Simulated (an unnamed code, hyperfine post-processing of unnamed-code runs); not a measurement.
# Muon sites in Fe2O3

Wanted: stable muon positions in Fe2O3, their energies and the fields they feel. The muon is a hydrogen atom in the runs.

Calculated with the unnamed code; DFT, PBE+U, plane-wave PAW, PAW set soft_2, collinear spin, scalar-relativistic.

### 1. The structure

It takes space group R-3c (No. 167, trigonal). The conventional cell has a = 5.038 Å, b = 5.038 Å, c = 13.772 Å, α = 90.00°, β = 90.00°, γ = 120.00°. Nearest to Fe lie 6 O at 1.95 to 2.12 Å. Nearest to O lie 4 Fe at 1.95 to 2.12 Å. Nearest to O lie 4 Fe at 1.95 to 2.12 Å. Farther neighbours and most contacts between anions are not listed.

The magnetic order is assumed, not searched for: a collinear antiferromagnetic pattern that fits the cell.

### 2. The host

The host is run first, to get the moments from which the muon runs start.

input.yaml

```yaml
crystal:
  lattice:
    - [-2.519, 4.36303598, 0.0]
    - [-2.519, -1.45434533, -4.59066667]
    - [-5.038, -2.90869066, 4.59066667]
  atoms:
    - { symbol: Fe, position: [0.5, 0.7894, 0.8553], spin: 5.0 }
    - { symbol: Fe, position: [0.0, 0.2894, 0.3553], spin: 5.0 }
    - { symbol: Fe, position: [0.5, 0.2106, 0.6447], spin: -5.0 }
    - { symbol: Fe, position: [0.0, 0.7106, 0.1447], spin: -5.0 }
    - { symbol: Fe, position: [0.5, 0.2106, 0.1447], spin: 5.0 }
    - { symbol: Fe, position: [0.0, 0.7106, 0.6447], spin: 5.0 }
    - { symbol: Fe, position: [0.5, 0.7894, 0.3553], spin: -5.0 }
    - { symbol: Fe, position: [0.0, 0.2894, 0.8553], spin: -5.0 }
    - { symbol: O, position: [0.15295, 0.34705, 0.09705] }
    - { symbol: O, position: [0.65295, 0.84705, 0.59705] }
    - { symbol: O, position: [0.6941, 0.5, 0.25] }
    - { symbol: O, position: [0.1941, 0.0, 0.75] }
    - { symbol: O, position: [0.65295, 0.15295, 0.90295] }
    - { symbol: O, position: [0.15295, 0.65295, 0.40295] }
    - { symbol: O, position: [0.84705, 0.65295, 0.90295] }
    - { symbol: O, position: [0.34705, 0.15295, 0.40295] }
    - { symbol: O, position: [0.3059, 0.5, 0.75] }
    - { symbol: O, position: [0.8059, 0.0, 0.25] }
    - { symbol: O, position: [0.34705, 0.84705, 0.09705] }
    - { symbol: O, position: [0.84705, 0.34705, 0.59705] }
magnetization:
  spin_polarized: true
kpoints:
  mp_grid: { grid: [3, 2, 2] }
scf:
  lower_state_search: "off"
  occupations: { method: fermi_dirac, width: 0.05 }
hamiltonian:
  xc: pbe
  hubbard: [{ species: Fe, l: d, u_eff: 4 }]
output:
  efg: { contact_densities: true, quadrupole_moments_barn: { O: -0.02558 } }
  forces: true
```

Started as:

```bash
> dft run input.yaml --threads 4 --pin off --max-ram 8192MiB --backend cpu --events-out ev --progress --plain --runs-dir out
```

Numbers of over 12 decimals in the logs are rounded to 6 here.

Output:

```text
[...]
Engine: dft, aarch64-unknown-linux-gnu
Pseudopotentials: kind: paw
Pseudopotential: Fe, paw, valence charge 16, recommended cutoff 420 eV (normal), Fe.paw
Pseudopotential: O, paw, valence charge 6, recommended cutoff 420 eV (normal), O.paw
Functional definition: PBE
  parameter kappa = 0.804
  parameter beta = 0.066725
  exchange = pbe_x(kappa = kappa, mu = beta*pi^2/3)
  correlation = pbe_c(beta = beta)
Crystal: 20 atoms, lattice volume = 201.815 Å³
Basis set: ecut = 420 eV, 3923 PW (Γ), exchange–correlation on 72×80×100 points (8 copies of the dense FFT grid, shifted against one another)
Bands: 144, of which v1, the nominal top of the filled ones, is band 100 counted from 1 (99 counted from 0)
Symmetry: 4 space group operations
Space group: R-3 (ITA 148), of the structure as read, at distance tolerance 5.9e-5 Å
[...]
atom   6  Fe    -0.00509776    -0.00401806    -0.00042320
  atom   7  Fe     0.00602850     0.00240571     0.00042321
  atom   8  Fe     0.00602850     0.00240571     0.00042321
[...]
atom  17  O      0.01384550    -0.02398117     0.00000001
  atom  18  O      0.01384550    -0.02398117     0.00000001
  atom  19  O     -0.02657425     0.00742857     0.00176072
  atom  20  O     -0.02657425     0.00742857     0.00176072
  max |Σ_I F_I| component: 6.94e-18 eV/Å
--- PAW observables at the nuclei: V_zz in 10²¹ V/m², potentials from the cell's mean, atoms counted from 1 ---
[...]
atom   5  Fe V_zz =    +2.355770   η = 0.0207   by run symmetry: allowed
            electrostatic potential = -3203.751170 V   contact ρ = 100570.390384 e/Å³   contact ρ_s (e/Å³): all electrons -4.464828, valence +5.565435
  atom   6  Fe V_zz =    +2.355770   η = 0.0207   by run symmetry: allowed
            electrostatic potential = -3203.751170 V   contact ρ = 100570.390384 e/Å³   contact ρ_s (e/Å³): all electrons -4.464828, valence +5.565435
[...]
Occupation matrices written to <dir>
[key lines of the parts left out:]
SCF converged after 15 iterations
Magnetization: 0.0000 μB (100.0000 up, 100.0000 down)
Free energy (F): -42634.989517 eV
Fermi energy:    11.742956 eV
```

It took 12 s on 4 threads of Arm Neoverse V2, shared host; peak memory 1.1 GiB; 44 s of CPU time.

The magnetic ions carry 3.78 μB in their spheres.

The cell carries a net spin moment of 0.00 μB and an absolute one of 34.09 μB, so the moments cancel.

### 3. Start at (0.000, -0.004, -0.008), cell charge +1

The muon is put into a void, 1.97 Å from the nearest atom. The cell has one electron fewer, as for a bare positive muon.

input.yaml

```yaml
crystal:
  lattice:
    - [-2.519, 4.36303598, 0.0]
    - [-2.519, -1.45434533, -4.59066667]
    - [-5.038, -2.90869066, 4.59066667]
  atoms:
    - { symbol: Fe, position: [0.5, 0.7894, 0.8553], spin: 3.8 }
    - { symbol: Fe, position: [0.0, 0.2894, 0.3553], spin: 3.8 }
    - { symbol: Fe, position: [0.5, 0.2106, 0.6447], spin: -3.8 }
    - { symbol: Fe, position: [0.0, 0.7106, 0.1447], spin: -3.8 }
    - { symbol: Fe, position: [0.5, 0.2106, 0.1447], spin: 3.8 }
    - { symbol: Fe, position: [0.0, 0.7106, 0.6447], spin: 3.8 }
    - { symbol: Fe, position: [0.5, 0.7894, 0.3553], spin: -3.8 }
    - { symbol: Fe, position: [0.0, 0.2894, 0.8553], spin: -3.8 }
    - { symbol: O, position: [0.15295, 0.34705, 0.09705] }
    - { symbol: O, position: [0.65295, 0.84705, 0.59705] }
    - { symbol: O, position: [0.6941, 0.5, 0.25] }
    - { symbol: O, position: [0.1941, 0.0, 0.75] }
    - { symbol: O, position: [0.65295, 0.15295, 0.90295] }
    - { symbol: O, position: [0.15295, 0.65295, 0.40295] }
    - { symbol: O, position: [0.84705, 0.65295, 0.90295] }
    - { symbol: O, position: [0.34705, 0.15295, 0.40295] }
    - { symbol: O, position: [0.3059, 0.5, 0.75] }
    - { symbol: O, position: [0.8059, 0.0, 0.25] }
    - { symbol: O, position: [0.34705, 0.84705, 0.09705] }
    - { symbol: O, position: [0.84705, 0.34705, 0.59705] }
    - { symbol: H, position: [0.00019, -0.00378, -0.00813] }
magnetization:
  spin_polarized: true
total_charge: 1
kpoints:
  mp_grid: { grid: [3, 2, 2] }
scf:
  lower_state_search: "off"
  occupations: { method: fermi_dirac, width: 0.05 }
hamiltonian:
  xc: pbe
  hubbard: [{ species: Fe, l: d, u_eff: 4 }]
output:
  efg: { contact_densities: true, quadrupole_moments_barn: { O: -0.02558 } }
  forces: true
# [... lines on directions and stored grids left out ...]
relax:
  f_tol: 0.03
  max_steps: 35
```

Output:

```text
[...]
Crystal: 21 atoms, lattice volume = 201.815 Å³
Basis set: ecut = 420 eV, 3923 PW (Γ), exchange–correlation on 72×80×100 points (8 copies of the dense FFT grid, shifted against one another)
Bands: 139, of which v1, the nominal top of the filled ones, is band 100 counted from 1 (99 counted from 0)
Symmetry: 1 space group operations
[...]
k-points: 8 of 12 (time reversal used)
[...]
Starting moments: Σ|m| = 30.4 μB on 8 of 21 sites
Starting magnetic order: compensated ferrimagnet; no operation exchanges its spin sublattices
[...]
SCF iter   1: F=—  HF=-42667.184267 eV  |F-HF|=—  |Δ(HF+E_count)|=         —  Δρ=1.23e-1 (↑1.23e-1 ↓1.16e-1)  dr2=9.88e1  dr2_m=1.01e0  M=0.030 μB ∫|m|=25.643 μB  β_m=0.30  ethr=3.10e-3  ⟨swp⟩=4.3  Hψ=6981  notcnv=0  defer=109
[...]
SCF iter   2: F=—  HF=-42659.884917 eV  |F-HF|=—  |Δ(HF+E_count)|=    7.30e0  Δρ=9.20e-2 (↑9.20e-2 ↓8.85e-2)  dr2=1.99e1  dr2_m=9.73e0  M=0.000 μB ∫|m|=34.627 μB  β_m=0.30  ethr=3.10e-3  ⟨swp⟩=3.1  Hψ=4765  notcnv=0  defer=288
[...]
spin-set hold released at iteration 2 (the charge has settled, or the pull on large starting moments outlasts its swing): the magnetisation degrees of freedom join the quasi-Newton model from the next iteration; the mixer history was flushed
SCF iter   3: F=—  HF=-42658.309277 eV  |F-HF|=—  |Δ(HF+E_count)|=    1.58e0  Δρ=4.67e-2 (↑4.57e-2 ↓4.67e-2)  dr2=1.96e0  dr2_m=3.42e0  M=0.000 μB ∫|m|=33.382 μB  β_m=0.41  ethr=3.10e-3  ⟨swp⟩=2.5  Hψ=3575  notcnv=0  defer=513
[...]
SCF iter  12: F=-42659.966236 eV  HF=-42659.966245 eV  |F-HF|=9.16e-6  |Δ(HF+E_count)|=   1.72e-6  Δρ=4.62e-5 (↑3.71e-5 ↓4.62e-5)  dr2=1.34e-5  dr2_m=2.44e-7  M=0.001 μB ∫|m|=34.203 μB  ethr=1.12e-8  ⟨swp⟩=9.1  Hψ=15580  notcnv=0
SCF 1 converged in 12 iterations: F = -42659.966236 eV  dr2 = 1.34e-5
[...]
relax step   1: F+E_penalty+E_count = -42659.96623568 eV  Δ(F+E_penalty+E_count) = +0.000e0 eV  max|allowed force component| = 1.138e0 eV/Å  Δτ_max = 0.0000 Å  (12 SCF iters, dr2 threshold 2.25e-5 eV, accepted)
[...]
relax step   2: F+E_penalty+E_count = -42660.19057828 eV  Δ(F+E_penalty+E_count) = -2.243e-1 eV  max|allowed force component| = 7.906e-1 eV/Å  Δτ_max = 0.0807 Å  (6 SCF iters, dr2 threshold 8.09e-5 eV, accepted)
[...]
relax step   5: F+E_penalty+E_count = -42661.70030722 eV  Δ(F+E_penalty+E_count) = -6.806e-1 eV  max|allowed force component| = 1.884e0 eV/Å  Δτ_max = 0.1951 Å  (6 SCF iters, dr2 threshold 1.00e-4 eV, accepted)
[...]
Free energy (F): -42662.712040 eV
[...]
Internal energy: -42662.712040 eV  (E = F + TS)
E sigma→0 (E₀):  -42662.712040 eV
Fermi energy:    11.857614 eV
[...]
--- Forces (eV/Å), atoms counted from 1 ---
  atom   1  Fe    -0.00312939    -0.00235446     0.00122730
  atom   2  Fe    -0.00221267    -0.00384272     0.00204684
  atom   3  Fe    -0.00110545     0.00056850     0.00025814
  atom   4  Fe     0.00197929     0.00034471     0.00509453
  atom   5  Fe     0.00120932    -0.00063387     0.00025345
  atom   6  Fe    -0.00352000     0.00091905     0.00400970
  atom   7  Fe    -0.00011128     0.00292423     0.00136624
  atom   8  Fe     0.00369323     0.00014388     0.00679492
[...]
atom  18  O     -0.00182590    -0.00188181    -0.00055166
  atom  19  O     -0.00042778     0.00213685    -0.00305924
  atom  20  O      0.00316985    -0.00096996    -0.00190687
  atom  21  H      0.00268026    -0.00721510     0.00916899
  max |Σ_I F_I| component: 8.18e-5 eV/Å
[...]
atom   4  Fe V_zz =    +2.057414   η = 0.7553   by run symmetry: allowed
[...]
atom   5  Fe V_zz =    +2.629742   η = 0.2934   by run symmetry: allowed
[...]
--- Band table (eV; the first three rows and the last of 16) ---
[...]
Occupation matrices written to <dir>
--- Relaxed structure (11 steps of the walk, 10 accepted, 0 SCFs on fresh bases) ---
  F+E_penalty+E_count = -42662.71204001 eV   max|allowed force component| = 2.256e-2 eV/Å
  atoms:
    - { symbol: Fe, position: [0.479051, 0.803335, 0.856080] }
    - { symbol: Fe, position: [0.00470174, 0.281172, 0.357906] }
    - { symbol: Fe, position: [0.506777, 0.221830, 0.647238] }
    - { symbol: Fe, position: [0.013629, 0.706023, 0.168568] }
    - { symbol: Fe, position: [0.503761, 0.219258, 0.148274] }
    - { symbol: Fe, position: [-0.0020643, 0.709330, 0.627482] }
    - { symbol: Fe, position: [0.512316, 0.798743, 0.357992] }
    - { symbol: Fe, position: [0.00858408, 0.299124, 0.856428] }
    - { symbol: O, position: [0.153519, 0.349786, 0.099856] }
    - { symbol: O, position: [0.652409, 0.857590, 0.603680] }
    - { symbol: O, position: [0.702256, 0.503102, 0.257116] }
    - { symbol: O, position: [0.181272, -0.000549565, 0.757310] }
    - { symbol: O, position: [0.655211, 0.171218, 0.905495] }
    - { symbol: O, position: [0.169583, 0.650615, 0.404418] }
    - { symbol: O, position: [0.850982, 0.694881, 0.916707] }
    - { symbol: O, position: [0.351671, 0.155750, 0.407927] }
    - { symbol: O, position: [0.302346, 0.507135, 0.753765] }
    - { symbol: O, position: [0.809606, 0.0001584, 0.255117] }
    - { symbol: O, position: [0.347259, 0.853768, 0.101110] }
    - { symbol: O, position: [0.851257, 0.360492, 0.603159] }
    - { symbol: H, position: [-0.053936, -0.146539, -0.093758] }
[key lines of the parts left out:]
SCF converged after 7 iterations
Magnetization: 0.0000 μB (100.0000 up, 100.0000 down)
```

Elapsed: 2.2 min, on 4 threads; peak memory 1.2 GiB; 8.4 min of CPU time.

Relaxation path:

```
step  energy less that of the first step (eV)  largest force component (eV/Å)
   1                                   0.0000                          1.1377
   2                                  -0.2243                          0.7906
   3                                  -0.5804                          1.2894
   4                                  -1.0535                          1.8468
   5                                  -1.7341                          1.8843
   6                                  -2.3514                          1.0153
   7                                  -2.6515                          0.5349
   8                                  -2.6510                          0.6037
   9                                  -2.7310                          0.2128
  10                                  -2.7453                          0.0355
  11                                  -2.7458                          0.0226
```

Relaxation step 8 was tried and not accepted.

The atoms that moved most (Å):

```
atom      dx      dy      dz  length
 H21   0.927   0.221   0.262   0.989
 O15  -0.185  -0.084  -0.129   0.241
 Fe4  -0.143  -0.003   0.131   0.194
 Fe1   0.014  -0.114  -0.060   0.130
 Fe6   0.095   0.043  -0.073   0.127
 O13  -0.065  -0.024  -0.072   0.100
 O14  -0.043   0.072   0.017   0.086
 O12  -0.003  -0.076   0.036   0.085
```

Final coordinates:

```xyz
21
Lattice="-2.5190 4.3630 0.0000 -2.5190 -1.4543 -4.5907 -5.0380 -2.9087 4.5907" Properties=species:S:1:pos:R:3 pbc="T T T"
Fe   -7.5433   -1.5683    0.2421
Fe   -2.5232   -1.4294    0.3523
Fe   -5.0961    0.0059    1.9529
Fe   -2.6621   -1.4577   -2.4673
Fe   -2.5683    1.4478   -0.3259
Fe   -4.9429   -2.8658   -0.3757
Fe   -5.1061    0.0323   -2.0233
Fe   -5.0898   -2.8887    2.5584
O    -1.7709   -0.1293   -1.1473
O    -6.8450   -0.1567   -1.1656
O    -4.3316    1.5844   -1.1292
O    -4.2706   -1.4111    3.4791
O    -6.6437   -0.0241    3.3708
O    -4.1035   -1.3826   -1.1302
O    -8.5124    0.0359    1.0183
O    -3.3333    0.1213    1.1577
O    -5.8365   -1.6109    1.1322
O    -3.3251    2.7901    1.1704
O    -3.5348   -0.0207   -3.4552
O    -6.0911    1.4354    1.1140
H     0.9774    0.2505    0.2423
```

Nearest to the muon at the end: O 1.00 Å, O 1.85 Å, Fe 2.15 Å, Fe 2.20 Å, O 2.27 Å, Fe 2.39 Å. Contact field -0.016 T.

Local field by direction of the up moments, on the Cartesian axes of the input's lattice (dipolar tensor of the spin density, contact field, Lorentz field 0.000 T):

```
moments along       dipolar field (T)  |B| (T)  precession (MHz)
            x   0.560, -0.125, -0.096    0.567              76.8
            y   -0.125, 1.119, -0.196    1.127             152.8
            z  -0.096, -0.196, -1.679    1.709             231.6
```

The relaxation ends 131 meV an atom lower, with a largest force component of 0.023 eV/Å.

### 4. Start at (-0.015, 0.389, 0.150), cell charge +1

The muon is put 0.95 Å from its nearest atom, a rough guess at a bonding site. The cell has one electron fewer, as for a bare positive muon.

input.yaml: that of step 3 with these lines changed.

```diff
@@ -26,3 +26,3 @@
     - { symbol: O, position: [0.84705, 0.34705, 0.59705] }
-    - { symbol: H, position: [0.00019, -0.00378, -0.00813] }
+    - { symbol: H, position: [-0.01532, 0.38926, 0.15015] }
 magnetization:
```

Output:

```text
[...]
Crystal: 21 atoms, lattice volume = 201.815 Å³
Basis set: ecut = 420 eV, 3923 PW (Γ), exchange–correlation on 72×80×100 points (8 copies of the dense FFT grid, shifted against one another)
Bands: 139, of which v1, the nominal top of the filled ones, is band 100 counted from 1 (99 counted from 0)
Symmetry: 1 space group operations
[...]
k-points: 8 of 12 (time reversal used)
[...]
Starting moments: Σ|m| = 30.4 μB on 8 of 21 sites
[...]
SCF iter   1: F=—  HF=-42667.603848 eV  |F-HF|=—  |Δ(HF+E_count)|=         —  Δρ=1.20e-1 (↑1.19e-1 ↓1.20e-1)  dr2=9.78e1  dr2_m=1.19e0  M=0.009 μB ∫|m|=25.799 μB  β_m=0.30  ethr=3.10e-3  ⟨swp⟩=4.8  Hψ=7339  notcnv=0  defer=46
[...]
- { symbol: Fe, position: [-0.00934625, 0.719478, 0.150455] }
    - { symbol: Fe, position: [0.520227, 0.215115, 0.150716] }
    - { symbol: Fe, position: [-0.0053062, 0.737204, 0.648723] }
    - { symbol: Fe, position: [0.492618, 0.796595, 0.359548] }
    - { symbol: Fe, position: [-0.014411, 0.312632, 0.838205] }
    - { symbol: O, position: [0.148081, 0.323052, 0.090159] }
    - { symbol: O, position: [0.647596, 0.862614, 0.598946] }
    - { symbol: O, position: [0.696954, 0.511223, 0.253025] }
    - { symbol: O, position: [0.189613, 0.018319, 0.751622] }
    - { symbol: O, position: [0.652034, 0.164662, 0.905703] }
    - { symbol: O, position: [0.148129, 0.657876, 0.403575] }
    - { symbol: O, position: [0.845846, 0.668722, 0.906981] }
    - { symbol: O, position: [0.346731, 0.160842, 0.403126] }
    - { symbol: O, position: [0.297058, 0.515401, 0.749714] }
    - { symbol: O, position: [0.817466, 0.018661, 0.249854] }
    - { symbol: O, position: [0.343987, 0.847218, 0.101223] }
    - { symbol: O, position: [0.829723, 0.367844, 0.602290] }
    - { symbol: H, position: [0.053927, 0.163917, 0.100003] }
[key lines of the parts left out:]
SCF converged after 6 iterations
Magnetization: 0.0000 μB (100.0000 up, 100.0000 down)
Free energy (F): -42662.712102 eV
Fermi energy:    11.857551 eV
```

Elapsed: 2.2 min, on 4 threads; peak memory 1.3 GiB; 8.3 min of CPU time.

Step by step:

```
step  energy less that of the first step (eV)  largest force component (eV/Å)
   1                                   0.0000                          3.9727
   2                                  -1.0130                          1.6604
   3                                  -1.3704                          0.3729
   4                                  -1.4397                          0.3595
   5                                  -1.5203                          0.8513
   6                                  -1.6334                          0.7603
   7                                  -1.7793                          0.5271
   8                                  -1.9223                          0.3120
   9                                  -1.9816                          0.0538
  10                                  -1.9839                          0.0377
  11                                  -1.9842                          0.0167
```

The atoms that moved most (Å):

```
atom      dx      dy      dz  length
 H21   0.646   0.776   0.804   1.291
 Fe8   0.064  -0.047  -0.185   0.201
 Fe2  -0.172  -0.092   0.019   0.196
 Fe6  -0.074  -0.074  -0.104   0.147
 O20  -0.035  -0.121  -0.071   0.145
  O9   0.107   0.034   0.079   0.137
 O18  -0.075   0.024  -0.086   0.117
 Fe5  -0.093   0.064   0.007   0.113
```

Final coordinates:

```xyz
21
Lattice="-2.5190 4.3630 0.0000 -2.5190 -1.4543 -4.5907 -5.0380 -2.9087 4.5907" Properties=species:S:1:pos:R:3 pbc="T T T"
Fe   -7.5871   -1.4969    0.2721
Fe   -2.6907   -1.5467    0.3216
Fe   -5.0483   -0.0821    1.9697
Fe   -2.5468   -1.5248   -2.6122
Fe   -2.6116    1.5185   -0.2956
Fe   -5.1119   -2.9822   -0.4062
Fe   -5.0589   -0.0550   -2.0063
Fe   -4.9741   -2.9556    2.4127
O    -1.6410   -0.0860   -1.0691
O    -6.8217   -0.1712   -1.2104
O    -4.3181    1.5614   -1.1853
O    -4.3105   -1.3856    3.3663
O    -6.6202   -0.0290    3.4019
O    -4.0635   -1.4844   -1.1674
O    -8.3846    0.0798    1.0938
O    -3.3095    0.1063    1.1122
O    -5.8236   -1.6342    1.0757
O    -3.3650    2.8127    1.0613
O    -3.5106   -0.0257   -3.4246
O    -6.0510    1.3333    1.0763
H    -1.0526   -0.2940   -0.2934
```

Nearest to the muon at the end: O 1.00 Å, O 1.86 Å, Fe 2.15 Å, Fe 2.20 Å, O 2.26 Å, Fe 2.39 Å. Contact field -0.017 T.

Local field by direction of the up moments, on the Cartesian axes of the input's lattice (dipolar tensor of the spin density, contact field, Lorentz field 0.000 T):

```
moments along       dipolar field (T)  |B| (T)  precession (MHz)
            x   0.563, -0.123, -0.092    0.567              76.9
            y   -0.123, 1.121, -0.195    1.128             152.9
            z  -0.092, -0.195, -1.684    1.715             232.4
```

The relaxation ends 94 meV an atom lower, with a largest force component of 0.017 eV/Å.

### 5. The sites together

```
start  cell charge  energy above the lowest of this charge (eV)  nearest atoms (Å)  contact field (T)  precession, moments along x, y, z (MHz)
    1           +1                                         0.00     O 1.00, O 1.85             -0.016                       76.8, 152.8, 231.6
    2           +1                                         0.00     O 1.00, O 1.86             -0.017                       76.9, 152.9, 232.4
```

### 6. Outcome

| Property | Result |
| --- | --- |
| lowest site found | O 1.00, O 1.86 Å; precession 76.9, 152.9, 232.4 MHz for moments along x, y, z |

The positive muon binds to one O at 1.00 Å. With the assumed pattern its spin would precess in zero field at 77, 153 or 232 MHz for moments along x, y or z. The field hangs on the pattern, which need not be the crystal's real order. Two starts end with the same nearest neighbours, probably on sites alike in the crystal; the cell's shape, the spin pattern and the force tolerance can still part their energies a little. Only a few starting points were tried, so a lower site may exist. The muon is held at rest: its zero-point motion, several tenths of an eV, can reorder sites and changes contact couplings. A charged cell sits in a uniform background, and the muon's images lie only 5.0 Å apart, which can shift site energies by tenths of an eV.

[Logs are printed without paths, hosts, clocks, repeated set-up lines and the standing remarks that a program may print on its own settings, such as how far it seeks lower states.]

[Hosts, paths, dates, database ids (printed as entryN), source tags and the programs' standing remarks are cut or masked in the printed files.]
